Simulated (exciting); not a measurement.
# BaTiO3 (Barioperovskite): the O K edge from the Bethe–Salpeter equation

How far do the exchange and direct terms reshape the O K edge of BaTiO3 (Barioperovskite)?

Calculated with exciting sodium; X-ray absorption, core-level Bethe-Salpeter equation, exchange and statically screened direct term, Tamm-Dancoff, all-electron LAPW+lo LDA.

## 1. Set-up

Symmetry: Amm2, No. 38, orthorhombic system. Conventional cell: a = 3.986 Å, b = 5.674 Å, c = 5.690 Å, α = 90.00°, β = 90.00°, γ = 90.00°. Nearest to Ba lie 12 O at 2.77 to 2.92 Å. Nearest to Ti lie 6 O at 1.93 to 2.09 Å. Nearest to O lie 2 Ti at 1.93 to 2.09 Å and 4 Ba at 2.81 to 2.84 Å. O has 2 Ti at 2.00 Å and 4 Ba at 2.77 to 2.92 Å nearest. Farther neighbours and most contacts between anions are not listed.

Structure file:

```cif
data_structure
_symmetry_space_group_name_H-M 'Amm2'
_symmetry_Int_Tables_number 38
_cell_length_a 3.9855
_cell_length_b 5.6738
_cell_length_c 5.6903
_cell_angle_alpha 90.000
_cell_angle_beta 90.000
_cell_angle_gamma 90.000
_cell_volume 128.67
loop_
_atom_site_label
_atom_site_type_symbol
_atom_site_symmetry_multiplicity
_atom_site_Wyckoff_symbol
_atom_site_fract_x
_atom_site_fract_y
_atom_site_fract_z
_atom_site_occupancy
Ba1 Ba 2 a 0.00000 0.00000 0.00000 1
Ti1 Ti 2 b 0.50000 0.50000 0.01240 1
O1 O 4 e 0.50000 0.74330 0.24854 1
O2 O 2 a 0.00000 0.50000 0.98740 1
```

Differences between curves are given as r.m.s. difference over r.m.s. height.

## 2. Ground state

The species files are the program's own, with muffin-tin radii set in the input.

Input file input.xml:

```
<input>
  <title>BaTiO3</title>
  <structure speciespath="." autormt="false" epslat="1.0e-5">
    <crystal>
      <basevect>7.5315034683 0.0000000000 0.0000000000</basevect>
      <basevect>0.0000000000 5.3609640420 5.3765542825</basevect>
      <basevect>0.0000000000 -5.3609640420 5.3765542825</basevect>
    </crystal>
    <species speciesfile="Ba.xml" rmt="2.252">
      <atom coord="0.0000000000 0.0000000000 0.0000000000"/>
    </species>
    <species speciesfile="Ti.xml" rmt="2.047">
      <atom coord="0.5000000000 0.5124000000 0.5124000000"/>
    </species>
    <species speciesfile="O.xml" rmt="1.484">
      <atom coord="0.5000000000 0.9918400000 0.5052400000"/>
      <atom coord="0.5000000000 0.5052400000 0.9918400000"/>
      <atom coord="0.0000000000 0.4874000000 0.4874000000"/>
    </species>
  </structure>
  <groundstate do="fromscratch" xctype="LDA_PW" ngridk="4 4 4" rgkmax="7" gmaxvr="14" nempty="8" swidth="0.001" maxscl="100" epsengy="1e-5"/>
</input>
```

Started as:

```
$ OMP_NUM_THREADS=1 mpirun -n 2 exciting
```

The log of the run:

```text
EXCITING SODIUM started
********************************************************************************
* Ground-state run starting from atomic densities                              *
********************************************************************************
+ Starting initialization                                                      +
 Lattice vectors (cartesian) :
      7.5315034683      0.0000000000      0.0000000000
      0.0000000000      5.3609640420      5.3765542825
      0.0000000000     -5.3609640420      5.3765542825
 Reciprocal lattice vectors (cartesian) :
      0.8342537893      0.0000000000     -0.0000000000
     -0.0000000000      0.5860126330      0.5843133889
      0.0000000000     -0.5860126330      0.5843133889
 Unit cell volume                           :     434.1687940056
 Brillouin zone volume                      :       0.5713220684
 Species :    1 (Ba)
     parameters loaded from                 :    Ba.xml
     name                                   :    barium
     nuclear charge                         :     -56.00000000
     electronic charge                      :      56.00000000
     atomic mass                            :  250331.80700000
     muffin-tin radius                      :       2.25200000
     # of radial points in muffin-tin       :     600
     atomic positions (lattice) :
       1 :   0.00000000  0.00000000  0.00000000
 Species :    2 (Ti)
     parameters loaded from                 :    Ti.xml
     name                                   :    titanium
     nuclear charge                         :     -22.00000000
     electronic charge                      :      22.00000000
     atomic mass                            :   87256.20311000
     muffin-tin radius                      :       2.04700000
     # of radial points in muffin-tin       :     350
     atomic positions (lattice) :
       1 :   0.50000000  0.51240000  0.51240000
 Species :    3 (O)
     parameters loaded from                 :    O.xml
     name                                   :    oxygen
     nuclear charge                         :      -8.00000000
     electronic charge                      :       8.00000000
     atomic mass                            :   29165.12203000
     muffin-tin radius                      :       1.48400000
     # of radial points in muffin-tin       :     250
     atomic positions (lattice) :
       1 :   0.50000000  0.99184000  0.50524000
       2 :   0.50000000  0.50524000  0.99184000
       3 :   0.00000000  0.48740000  0.48740000
 Total number of atoms per unit cell        :       5
 Spin treatment                             :    spin-unpolarised
 Number of Bravais lattice symmetries       :       8
 Number of crystal symmetries               :       4
 k-point grid                               :       4    4    4
 Total number of k-points                   :      30
 k-point set is reduced with crystal symmetries
 R^MT_min * |G+k|_max (rgkmax)              :       7.00000000
 Species with R^MT_min                      :       3 (O)
 Maximum |G+k| for APW functions            :       4.71698113
 Maximum |G| for potential and density      :      14.00000000
 G-vector grid sizes                        :      36    36    36
 Total number of G-vectors                  :   20109
 Maximum angular momentum used for
     APW functions                          :       8
     computing H and O matrix elements      :       8
     potential and density                  :       8
     inner part of muffin-tin               :       2
 Total nuclear charge                       :    -102.00000000
 Total electronic charge                    :     102.00000000
 Total core charge                          :      52.00000000
 Total valence charge                       :      50.00000000
 Number of empty states                     :       8
 Total number of valence states             :      34
 Maximum Hamiltonian size                   :     828
 Maximum number of plane-waves              :     788
 Total number of local-orbitals             :      40
 Exchange-correlation type                  :       3
     Perdew-Wang, Phys. Rev. B 45, 13244 (1992)
 Smearing scheme                            :    Gaussian
 Smearing width                             :       0.00100000
 Using multisecant Broyden potential mixing
+ Ending initialization                                                        +
********************************************************************************
* Groundstate module started                                                   *
********************************************************************************
 Output level for this task is set to normal
+ Self-consistent loop started                                                 +
 Density and potential initialised from atomic data
+ SCF iteration number :    1                                                  +
 Total energy                               :     -9202.86741445
 _______________________________________________________________
 Fermi energy                               :         0.27460532
 Kinetic energy                             :      9769.23606534
 Coulomb energy                             :    -18714.89382780
 Exchange energy                            :      -248.26598144
 Correlation energy                         :        -8.94367055
 DOS at Fermi energy (states/Ha/cell)       :         0.00000000
 Electron charges :
     core                                   :        52.00000000
     core leakage                           :         0.00026021
     valence                                :        50.00000000
     interstitial                           :         9.10425547
     charge in muffin-tin spheres :
                  atom     1    Ba          :        52.15206289
                  atom     2    Ti          :        18.68061744
                  atom     3     O          :         7.35503540
                  atom     4     O          :         7.35503540
                  atom     5     O          :         7.35299339
     total charge in muffin-tins            :        92.89574453
     total charge                           :       102.00000000
 Estimated fundamental gap                  :         0.21840680
        valence-band maximum at   24      0.5000  0.5000  0.5000
     conduction-band minimum at    1      0.0000  0.0000  0.0000
[... further iterations ...]
| Convergence targets achieved. Performing final SCF iteration                 +
 Total energy                               :     -9209.95817680
 _______________________________________________________________
 Fermi energy                               :         0.30048408
 Kinetic energy                             :      9762.28304314
 Coulomb energy                             :    -18715.53412909
 Exchange energy                            :      -247.78599732
 Correlation energy                         :        -8.92109353
 DOS at Fermi energy (states/Ha/cell)       :         0.00000000
 Electron charges :
     core                                   :        52.00000000
     core leakage                           :         0.00025693
     valence                                :        50.00000000
     interstitial                           :         9.84743321
     charge in muffin-tin spheres :
                  atom     1    Ba          :        52.31397868
                  atom     2    Ti          :        19.53572856
                  atom     3     O          :         6.76772678
                  atom     4     O          :         6.76772678
                  atom     5     O          :         6.76740599
     total charge in muffin-tins            :        92.15256679
     total charge                           :       102.00000000
 Estimated fundamental gap                  :         0.06652306
        valence-band maximum at   24      0.5000  0.5000  0.5000
     conduction-band minimum at    1      0.0000  0.0000  0.0000
+ Self-consistent loop stopped                                                 +
 STATE.OUT is written
********************************************************************************
* Groundstate module stopped                                                   *
********************************************************************************
 Total time spent (seconds)                 :       308.48
| EXCITING SODIUM stopped                                                      =
```

It took 5.2 min on 2 MPI ranks of Arm Neoverse V1, shared host.

The mesh shows a gap of 1.81 eV. Core levels (Dirac, from the valence top):

| atom | level | energy (eV) |
| --- | --- | --- |
| O | 1s1/2 | -500.1 |

## 3. A richer basis for the empty states

Each species file gets more local orbitals, built from u and its energy derivative at 0.15 Ha and u at 0.9 Ha.

input.xml is that of step 2.

Input file SPECIES.xml, added lines:

```
<lo l="L">  <!-- L = 0, 1, 2, and 3 from Cs on -->
  <wf matchingOrder="0" trialEnergy="0.1500" searchE="false"/>
  <wf matchingOrder="1" trialEnergy="0.1500" searchE="false"/>
  <wf matchingOrder="0" trialEnergy="0.9000" searchE="false"/>
</lo>
```

Started as:

```
$ OMP_NUM_THREADS=1 mpirun -n 2 exciting
```

The log of the run:

```text
EXCITING SODIUM started
********************************************************************************
* Ground-state run starting from atomic densities                              *
********************************************************************************
+ Starting initialization                                                      +
[... lattice and species ...]
 Spin treatment                             :    spin-unpolarised
 Number of Bravais lattice symmetries       :       8
[...]
valence-band maximum at   24      0.5000  0.5000  0.5000
     conduction-band minimum at    1      0.0000  0.0000  0.0000
+ Self-consistent loop stopped                                                 +
 STATE.OUT is written
********************************************************************************
* Groundstate module stopped                                                   *
********************************************************************************
 Total time spent (seconds)                 :       290.15
| EXCITING SODIUM stopped                                                      =
[key lines of the parts left out:]
Total energy                               :     -9209.95969146
Fermi energy                               :         0.30098628
```

Wall time 4.8 min (2 MPI ranks).

Against the first ground state the total energy moves by -8 meV an atom and the gap by 0.00 eV.

(Part 1 of 3 ends here.)

[Banner, clock and machine lines of the logs are left out without a mark of their own.]

[Logs are printed without paths, hosts, clocks, repeated set-up lines and the standing remarks that a program may print on its own settings, such as how far it seeks lower states.]

[Hosts, paths, dates, database ids (printed as entryN), source tags and the programs' standing remarks are cut or masked in the printed files.]
